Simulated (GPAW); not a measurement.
SnS2 (Berndtite-2T), treated twice.

The database entry behind the starting cell differs from later determinations by our own check (c about 0.5 % short), so it need not match the best structure at ambient conditions.

```cif
data_structure
_symmetry_space_group_name_H-M 'P 1'
_symmetry_Int_Tables_number 1
_cell_length_a 3.6390
_cell_length_b 3.6390
_cell_length_c 5.8680
_cell_angle_alpha 90.000
_cell_angle_beta 90.000
_cell_angle_gamma 120.000
_cell_volume 67.30
loop_
_atom_site_label
_atom_site_type_symbol
_atom_site_fract_x
_atom_site_fract_y
_atom_site_fract_z
_atom_site_occupancy
Sn1 Sn 0.00000 0.00000 0.00000 1
S2 S 0.33333 0.66667 0.25000 1
S3 S 0.66667 0.33333 0.75000 1
```

The cell and positions come from the Crystallography Open Database and are kept as given unless a step says otherwise.

The first (GPAW, G0W0 on PBE, PAW, 6×6×4 mesh, 152 bands, screening to 100 eV, Godby-Needs plasmon pole) moved the gap on the mesh from 1.48 eV to 2.42 eV.

Q: What gap does the second give (GPAW, G0W0 with rALDA vertex on PBE, PAW, 6×6×4 mesh, 71 bands, screening to 60 eV, Godby-Needs plasmon pole)?

2.42 eV, that is +0.001 eV from the first. 

These stock PAW sets were not made for GW.

In the G0W0 with rALDA vertex run levels were corrected at 2 k points alone, so a gap called «on the mesh» is the least over those, and an edge elsewhere would be missed.

Measured cost of this study's runs, whether or not they are used above (GPAW, PBE, SnS2, 3 atoms, k-mesh 6×6×4, cutoff 450 eV), all on 4 MPI ranks of Arm Neoverse V1, shared host:

| run | bands | screening cutoff | frequencies | wall time |
| --- | --- | --- | --- | --- |
| states at fixed density | 162 | – | – | 26 s |
| GW | 152 | 100 eV | plasmon pole | 8.9 min |
| GW | 71 | 60 eV | plasmon pole | 2.4 min |

Each time is that of one step. Some steps read the files of earlier runs, which need not all be listed here.

[Paths, hosts, dates, memory and timing lines, banners, echoed tables and standing remarks are left out of the program output.]

[Logs are printed without paths, hosts, clocks, repeated set-up lines and the standing remarks that a program may print on its own settings, such as how far it seeks lower states.]

[Runs of the session that timed out or met a known fault of the program may be left out.]

[Hosts, paths, dates, database ids (printed as entryN), source tags and the programs' standing remarks are cut or masked in the printed files.]
